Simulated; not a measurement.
# Formation energy and levels of the substitutional impurity B_Li in LiF (Fm-3m)

Charge states of B_Li in LiF (Fm-3m), set against the band edges. Model: a cell of 54 host atoms with 1 Li taken out and 1 B put in.

Calculated with an electronic-structure code; place-levels on PBEsol runs: charge-transition levels and formation energies with image-charge correction and potential alignment at the atomic sites; PAW set soft_1.

## 1. The starting structure

The cell holds 54 atoms: 26 Li, 27 F and 1 B. Its edges and angles: a = 8.499 Å, b = 8.499 Å, c = 8.499 Å, α = 60.0°, β = 60.0°, γ = 60.0°. It derives from LiF (space group Fm-3m). Nearest the centre at fractional (0.667, 0.667, 0.333): B51 at 0.00 Å, F28 at 2.00 Å, F34 at 2.00 Å, F32 at 2.00 Å, F44 at 2.00 Å, F46 at 2.00 Å, F50 at 2.00 Å, Li13 at 2.83 Å.

Structure file:

```xyz
54
Lattice="0.0000 6.0099 6.0099 6.0099 0.0000 6.0099 6.0099 6.0099 0.0000" Properties=species:S:1:pos:R:3 pbc="T T T"
Li    0.0000    0.0000    0.0000
F     2.0033    2.0033    2.0033
Li    2.0033    2.0033    0.0000
F     4.0066    4.0066    2.0033
Li    4.0066    4.0066    0.0000
F     6.0099    6.0099    2.0033
Li    2.0033    0.0000    2.0033
F     4.0066    2.0033    4.0066
Li    4.0066    2.0033    2.0033
F     6.0099    4.0066    4.0066
Li    6.0099    4.0066    2.0033
F     8.0132    6.0099    4.0066
Li    4.0066    0.0000    4.0066
F     6.0099    2.0033    6.0099
Li    6.0099    2.0033    4.0066
F     8.0132    4.0066    6.0099
Li    8.0132    4.0066    4.0066
F    10.0165    6.0099    6.0099
Li    0.0000    2.0033    2.0033
F     2.0033    4.0066    4.0066
Li    2.0033    4.0066    2.0033
F     4.0066    6.0099    4.0066
Li    4.0066    6.0099    2.0033
F     6.0099    8.0132    4.0066
Li    2.0033    2.0033    4.0066
F     4.0066    4.0066    6.0099
Li    4.0066    4.0066    4.0066
F     6.0099    6.0099    6.0099
Li    6.0099    6.0099    4.0066
F     8.0132    8.0132    6.0099
Li    4.0066    2.0033    6.0099
F     6.0099    4.0066    8.0132
Li    6.0099    4.0066    6.0099
F     8.0132    6.0099    8.0132
Li    8.0132    6.0099    6.0099
F    10.0165    8.0132    8.0132
Li    0.0000    4.0066    4.0066
F     2.0033    6.0099    6.0099
Li    2.0033    6.0099    4.0066
F     4.0066    8.0132    6.0099
Li    4.0066    8.0132    4.0066
F     6.0099   10.0165    6.0099
Li    2.0033    4.0066    6.0099
F     4.0066    6.0099    8.0132
Li    4.0066    6.0099    6.0099
F     6.0099    8.0132    8.0132
Li    6.0099    8.0132    6.0099
F     8.0132   10.0165    8.0132
Li    4.0066    4.0066    8.0132
F     6.0099    6.0099   10.0165
B     6.0099    6.0099    8.0132
F     8.0132    8.0132   10.0165
Li    8.0132    8.0132    8.0132
F    10.0165   10.0165   10.0165
```

Screening for the image-charge correction: ε∞ = 2.09, ε0 = 9.46, from a response run on this crystal (DFPT, PBEsol) at that run's own cell.

The cell's shortest repeat is 8.5 Å.

## 2. Charge states

Levels follow from differences of total energies between charge states, each relaxed by itself.

Each atom starts 0.05 Å or so off its site in a random direction: a symmetric start keeps its symmetry, and would miss off-centre moves and Jahn–Teller distortions. Forces are taken at one point at (¼, ¼, ¼). The cell holds 1 electron more than the neutral one, with a uniform background that keeps it neutral on the whole. The electron count is odd, so at least one spin is unpaired; this run locks the moment at 1 μB.

The sampling was tested on the host first: at the k-points planned (1x1x1 shifted 0.25 0.25 0.25) its energy lies 0.006 eV an atom from the dense-mesh value, under the bound of 0.02 eV set for this test; that bounds the host's error, not the defect's.

One of the inputs; charge, spin and start change from state to state.

Input file qm1_M1.relax/input.yaml:

```yaml
crystal:
  lattice:
    - [0.0, 2.00329385, 2.00329385]
    - [2.00329385, 0.0, 2.00329385]
    - [2.00329385, 2.00329385, 0.0]
  atoms:
    - { symbol: Li, position: [0.0, 0.0, 0.0] }
    - { symbol: F, position: [0.5, 0.5, 0.5] }
  supercell: [3, 3, 3]
  defects: [{ substitution: { at: 50, symbol: B } }]
total_charge: -1
basis:
  ecutwfc: 420
  xc_grid: 2
hamiltonian:
  xc: pbesol
  pseudopotentials: { kind: paw, paw: { folder: soft_1 }, xc_functional: pbe }
kpoints:
  mp_grid: { grid: [1, 1, 1], shift: [0.25, 0.25, 0.25] }
magnetization:
  spin_polarized: true
  initial_magnetization: 1
  spin_locking: { lock_magnetization: hard }
scf:
  occupations: { method: fixed }
  max_iter: 60
output:
  forces: true
  charged_corrections: { epsilon: 2.09, static_epsilon: 9.46 }
relax:
  f_tol: 0.02
  max_steps: 80
  random_displacement: { amplitude: 0.05, seed: 3801 }
checkpoint:
  write: "../qm1_M1.relax.run"
  compress: false
  write_wavefunctions: true
  write_every: 100000
```

Command:

```sh
$ dft run input.yaml --threads 4 --pin off --max-ram 7536MiB --backend cpu --events-out ev --progress --plain --runs-dir out
```

The relaxed structure is kept and the sampling changed to a 2×2×2 shifted mesh.

The run of this state that the levels use, under PBEsol:

Input file qm1_M1.point/input.yaml:

```yaml
crystal:
  checkpoint: "../qm1_M1.relax.run"
  host: checkpoint
total_charge: -1
basis:
  ecutwfc: 420
  xc_grid: 2
hamiltonian:
  xc: pbesol
  pseudopotentials: { kind: paw, paw: { folder: soft_1 }, xc_functional: pbe }
kpoints:
  mp_grid: { grid: [2, 2, 2], shift: [0.5, 0.5, 0.5] }
magnetization:
  spin_polarized: true
  initial_magnetization: 1
  spin_locking: { lock_magnetization: hard }
scf:
  occupations: { method: fermi_dirac, width: 0.01 }
  max_iter: 60
output:
  forces: true
  eigenvalues: true
  charged_corrections:
    epsilon: 2.09
    static_epsilon: 9.46
    defect_position: [0.666667, 0.666667, 0.333333]
  eigenstates: { localisation: true }
  populations: true
  efg: {}
checkpoint:
  read: "../qm1_M1.relax.run"
  write: "../qm1_M1.point.run"
  compress: false
  write_wavefunctions: false
  write_every: 100000
```

Relaxations under PBEsol at one point at (¼, ¼, ¼); times on 4 threads of Arm Neoverse V2, shared host:

```csv
charge,moment (μB),occupations,outcome,steps,largest displacement against the far atoms (Å),time
−1,1,fixed,converged,43,1.73,4.8 min
0,0,fixed,converged,10,0.44,30 s
+1,1,fixed,converged,9,0.55,50 s
+2,0,fixed,converged,11,0.76,31 s
```

Single points under PBEsol at a 2×2×2 shifted mesh; times on 4 threads of Arm Neoverse V2, shared host:

```csv
charge,moment (μB),occupations,outcome,time
−1,1,fermi-dirac,converged,46 s
0,0,fermi-dirac,converged,21 s
+1,1,fermi-dirac,converged,51 s
+2,0,fermi-dirac,converged,23 s
```

Distances (Å) from B51 to the nearest atoms after relaxation with PBEsol:

```csv
charge,moment (μB),1.,2.,3.,4.,5.,6.
−1,1,F 1.31,Li 2.24,Li 2.24,Li 2.25,Li 2.25,Li 2.27
0,0,F 1.50,F 1.50,F 2.29,F 2.30,F 2.62,F 2.62
+1,1,F 1.45,F 1.45,F 1.45,F 2.53,F 2.53,F 2.53
+2,0,F 1.40,F 1.40,F 1.43,F 1.43,Li 2.56,F 2.68
```

## 3. place-levels, PBEsol

A charged cell interacts with its images and the background, and its potential has another zero than the host's. place-levels removes the first by a point-charge model, screened by the static dielectric constant since the ions have relaxed around the charge, and the second by comparing potentials at atoms far from the defect.

The host is a run of the defect-free crystal in the same cutoffs, grids and k-points, so that basis and sampling errors cancel in part in the differences. The host is run in a cell of 2 atoms on a matching mesh. Its band edges are searched through the zone by a band path, so the gap is smaller than, or equal to, that on the mesh. Chemical potentials are energies per atom of Li (bcc) and B (alpha-rhombohedral (B12)), run with the same functional and cutoff.

Input file levels.point.yaml:

```yaml
host:
  run: host.point.run
states: [qm1_M1.point.run, q0.point.run, qp1_M1.point.run, qp2.point.run]
geometry_from:
  qm1_M1.point.run: qm1_M1.relax.run
  q0.point.run: q0.relax.run
  qp1_M1.point.run: qp1_M1.relax.run
  qp2.point.run: qp2.relax.run
chemical_potentials:
  Li:
    energy: -202.997011
    dataset: <sha256 of the dataset>
  B:
    energy: -152.669504
    dataset: <sha256 of the dataset>
epsilon: 2.09
static_epsilon: 9.46
vertical:
  - { from: qm1_M1.point.run, to: qm1_M1.point_neutral.run }
  - { from: qp1_M1.point.run, to: qp1_M1.point_neutral.run }
  - { from: qp2.point.run, to: qp2.point_neutral.run }
```

Command:

```sh
$ dft place-levels levels.point.yaml -- --threads 4 --pin off --max-ram 7536MiB
```

Numbers of over 12 decimals in the logs are rounded to 6 here.

What it wrote:

```text
[... repeated set-up lines and file paths are left out, and long positions are rounded to six places ...]
(+2/+1) 5.670 eV above the valence edge, 3.388 eV under the conduction edge
(+1/0) 5.858 eV above the valence edge, 3.199 eV under the conduction edge
(0/-1) 6.409 eV above the valence edge, 2.649 eV under the conduction edge
formation energy of charge +2: -3.562 eV with the Fermi level at the valence edge
formation energy of charge +1: +2.107 eV with the Fermi level at the valence edge
formation energy of charge 0: +7.966 eV with the Fermi level at the valence edge
formation energy of charge -1: +14.374 eV with the Fermi level at the valence edge
vertical -1 to 0: no energy, since no alignment is typed
  the change from vertical[0].from (qm1_M1.point.run) to vertical[0].to (qm1_M1.point_neutral.run): by its potential at epsilon 2.09 it stands at 0.536 0.792 0.200, with an rms radius of about 1.2 Å (0.5 0.9 0.5 Å across the planes of the cell's vectors); [...]
vertical +1 to 0: no energy, since no alignment is typed
  the change from vertical[1].from (qp1_M1.point.run) to vertical[1].to (qp1_M1.point_neutral.run): by its potential at epsilon 2.09 it stands at 0.665 0.666 0.338, with an rms radius of about 1.9 Å (1.0 1.0 1.1 Å across the planes of the cell's vectors); [...]
vertical +2 to 0: no energy, since no alignment is typed
  the change from vertical[2].from (qp2.point.run) to vertical[2].to (qp2.point_neutral.run): by its potential at epsilon 2.09 it stands at 0.562 0.671 0.339, with an rms radius of about 3.4 Å (1.8 2.0 2.0 Å across the planes of the cell's vectors); [...]
  edges by pbesol, gap 9.057 eV; the host is sampled to repeats of 17.00 Å
  the defect's cells are sampled to repeats of 17.00 Å, like sampling
  charge +2: -27132.3822 eV with its correction of +1.307 eV, at epsilon 9.46, aligned at sites: +0.0726 eV, mean over 21 atomic sites at or beyond 4.25 Å from the defect at [0.6667, 0.6667, 0.3333], with -0.000000 for the charge's moments and without [...]
  charge +1: -27125.7160 eV with its correction of +0.364 eV, at epsilon 9.46, aligned at sites: +0.0736 eV, mean over 21 atomic sites at or beyond 4.25 Å from the defect at [0.6667, 0.6667, 0.3333], with +0.000000 for the charge's moments and without [...]
  charge 0: +0.000 eV for its dipole among its images, +0.000 omitted
  charge -1: -27111.4557 eV with its correction of +0.236 eV, at epsilon 9.46, aligned at sites: +0.0543 eV, mean over 21 atomic sites at or beyond 4.25 Å from the defect at [0.6667, 0.6667, 0.3333], with +0.000000 for the charge's moments and without [...]
  of states[3] (qp2.point.run): it parts from the run at its places by a charge that spreads by about 2 Å along one vector (1.2 Å or more is wide), by its potential at epsilon 2.09, taken for that of held ions (one typed too small widens it), where the cell [...]
  of states[2] (qp1_M1.point.run): its alignment with the host at atomic sites is doubtful: the cell is too small to show whether the defect's potential has decayed: take a larger one
  of states[1] (q0.point.run): its alignment with the host at atomic sites is doubtful: the cell is too small to show whether the defect's potential has decayed: take a larger one
  of states[0] (qm1_M1.point.run): its alignment with the host at atomic sites is doubtful: the cell is too small to show whether the defect's potential has decayed: take a larger one; [...]
  of vertical[2].from (qp2.point.run): it parts from the run at its places by a charge that spreads by about 2 Å along one vector (1.2 Å or more is wide), by its potential at epsilon 2.09, taken for that of held ions (one typed too small widens it), where the [...]
```

Wall time 0.36 s (4 threads of Arm Neoverse V2, shared host).

Levels between the charges placed, in eV above the valence top:

```csv
,gap (eV),(+2/+1),(+1/0),(0/−1)
PBEsol,9.06,5.67,5.86,6.41
```

Corrections by state:

```csv
charge,moment (μB),image terms and alignment (eV),band filling (eV),ε used,"over the lowest of its charge, as the program ranks them, band filling apart (eV)"
+2,0.0,1.307,-,9.46,0.000
+1,1.0,0.364,-,9.46,0.000
0,0.0,0.000,-,-,0.000
−1,1.0,0.236,-,9.46,0.000
```

The charged structures listed were also run neutral, and place-levels reads from each pair, by the potential or the spins, how wide the charge is by which they differ; that can be the carrier of either run.

```csv
charge,rms radius (Å),spread where it is widest against the cell (Å),wide from (Å),reading
+2,3.4,2.05,1.20,wide
+1,1.9,1.14,1.20,narrow
−1,1.2,0.94,1.20,narrow
```

The neutral runs of these pairs need not share the spin of the lowest neutral state, and very wide values only mean spread over the cell.

From the program's caveats on the states, each cut to its opening words:

- charge +2: it parts from the run at its places by a charge that spreads by about 2 Å along one vector (1.2 Å or more is wide), by its potential at epsilon 2.09, taken for [...]
- charge +2, +1 (1 μB), 0, −1 (1 μB): its alignment with the host at atomic sites is doubtful: the cell is too small to show whether the defect's potential has decayed: take a larger one
- charge −1 (1 μB): the far atoms show a dipole or second moment of the defect's charge, for which the correction takes or leaves out 0.109 eV: further moments aren't read, and [...]

The host's formation energy from the elements is -2.957 eV per atom; it sets how far the chemical potentials can move.

Limit set by the element alone; other compounds of these elements are not counted. Chemical potentials from the elements' reference states: F 0.00 eV, Li -5.91 eV, B 0.00 eV. Formation energy by charge state (F-rich; gap 9.06 eV):

```csv
charge,at valence top (eV),at conduction bottom (eV),correction included (eV)
+2,-9.48,8.64,1.31
+1,-3.81,5.25,0.36
0,2.05,2.05,0.00
−1,8.46,-0.60,0.24
```

Fermi level (eV), lowest formation energy (eV) and a bar from the least value:
```
     0.00      -9.48 
     0.82      -7.83 ####
     1.65      -6.19 #########
     2.47      -4.54 #############
     3.29      -2.89 #################
     4.11      -1.25 ######################
     4.94       0.41 ##########################
     5.77       1.96 ##############################
     6.59       1.87 ##############################
     7.41       1.05 ############################
     8.23       0.23 #########################
     9.06      -0.60 #######################
```

Limit set by the element alone; other compounds of these elements are not counted. Chemical potentials from the elements' reference states: Li 0.00 eV, F -5.91 eV, B 0.00 eV. Formation energies (Li-rich), with the Fermi level at the valence top and at the conduction bottom (gap 9.06 eV):

```csv
charge,at valence top (eV),at conduction bottom (eV),correction included (eV)
+2,-3.56,14.55,1.31
+1,2.11,11.16,0.36
0,7.97,7.97,0.00
−1,14.37,5.32,0.24
```

| Fermi level (eV) | lowest formation energy (eV) |
| --- | --- |
| 0.00 | -3.56 |
| 0.82 | -1.92 |
| 1.65 | -0.27 |
| 2.47 | 1.37 |
| 3.29 | 3.02 |
| 4.11 | 4.66 |
| 4.94 | 6.33 |
| 5.77 | 7.87 |
| 6.59 | 7.78 |
| 7.41 | 6.96 |
| 8.23 | 6.14 |
| 9.06 | 5.32 |

## 4. The same at the relaxations' own k-points

The relaxations' own energies give the levels at their sampling, for comparison.

Input file levels.relax_mesh.yaml:

```yaml
host:
  run: host.relax.run
states: [qm1_M1.relax.run, q0.relax.run, qp1_M1.relax.run, qp2.relax.run]
chemical_potentials:
  Li:
    energy: -202.997011
    dataset: <sha256 of the dataset>
  B:
    energy: -152.669504
    dataset: <sha256 of the dataset>
```

Command:

```sh
$ dft place-levels levels.relax_mesh.yaml -- --threads 4 --pin off --max-ram 7536MiB
```

What it wrote:

```text
(+2/+1) 5.667 eV above the valence edge, 3.382 eV under the conduction edge
(+1/0) 5.818 eV above the valence edge, 3.231 eV under the conduction edge
(0/-1) 6.353 eV above the valence edge, 2.696 eV under the conduction edge
formation energy of charge +2: -3.586 eV with the Fermi level at the valence edge
formation energy of charge +1: +2.080 eV with the Fermi level at the valence edge
formation energy of charge 0: +7.898 eV with the Fermi level at the valence edge
formation energy of charge -1: +14.251 eV with the Fermi level at the valence edge
  edges by pbesol, gap 9.049 eV; the host is sampled to repeats of 8.50 Å
[... the lines on each state left out ...]
```

Run time: 0.11 s. Hardware: 4 threads.

Levels between neighbouring charges, in eV above the valence top:

```csv
,gap (eV),(+2/+1),(+1/0),(0/−1)
"one point at (¼, ¼, ¼)",9.05,5.67,5.82,6.35
a 2×2×2 shifted mesh,9.06,5.67,5.86,6.41
```

Going from one point at (¼, ¼, ¼) to a 2×2×2 shifted mesh moves the levels that carry no band-filling term by up to 0.06 eV and formation energies against the elements by up to 0.12 eV.

## 5. What came out

| Item | Value |
| --- | --- |
| gap of the host | 9.06 eV (PBEsol) |
| level (plus 2/plus 1) | 5.67 eV above the valence top |
| level (plus 1/0) | 5.86 eV above the valence top |
| level (0/minus 1) | 6.41 eV above the valence top |
| lowest of the charges placed, just above the valence top (0.02 eV) | +2 |
| lowest of the charges placed, just below the conduction bottom (0.02 eV) | −1 |
| lowest formation energy at mid-gap of the charges run, F-rich | -0.42 eV |
| lowest formation energy at mid-gap of the charges run, Li-rich | 5.50 eV |

Of the charges placed (−1, 0, +1 and +2), the lowest changes at 5.67 eV (+2/+1), 5.86 eV (+1/0) and 6.41 eV (0/−1) above the valence top, in a gap of 9.06 eV. Charges above +2 and below −1 were not placed, so these runs say nothing of levels that involve them. States placed: +2 at 0 μB; +1 at 1 μB; 0 at 0 μB; −1 at 1 μB. Other spin states or structures, where not listed, weren't placed. At charge −1 the atom put in ends up to 1.6 Å from its starting place, so the name tells the start alone and the levels can join different sites. B is taken at its element; compounds, which aren't counted here, bound the chemical potentials and would shift these formation energies. Going from one point at (¼, ¼, ¼) to a 2×2×2 shifted mesh moves the levels that carry no band-filling term by up to 0.06 eV and formation energies against the elements by up to 0.12 eV. The program doubts the alignment of potentials for at least one state, a sign that the cell is small. Keep in mind: the images are only 8.5 Å apart; PBEsol makes the gap too small and tends to spread out bound carriers; where a gas molecule sets a chemical potential or the host's formation energy, its binding is uncorrected.

[Logs are printed without paths, hosts, clocks, repeated set-up lines and the standing remarks that a program may print on its own settings, such as how far it seeks lower states.]

[Hosts, paths, dates, database ids (printed as entryN), source tags and the programs' standing remarks are cut or masked in the printed files.]

[Where a table of states has a column of steps, it counts the stored structures, which are thinned; the runs took as many ionic steps or more.]

[A defect's name tells the site on which it was built; relaxed atoms can leave that site.]

[For some hosts the program warned that the k-mesh of the response run may be too coarse for force constants and the static dielectric constant; such warnings are not shown here.]
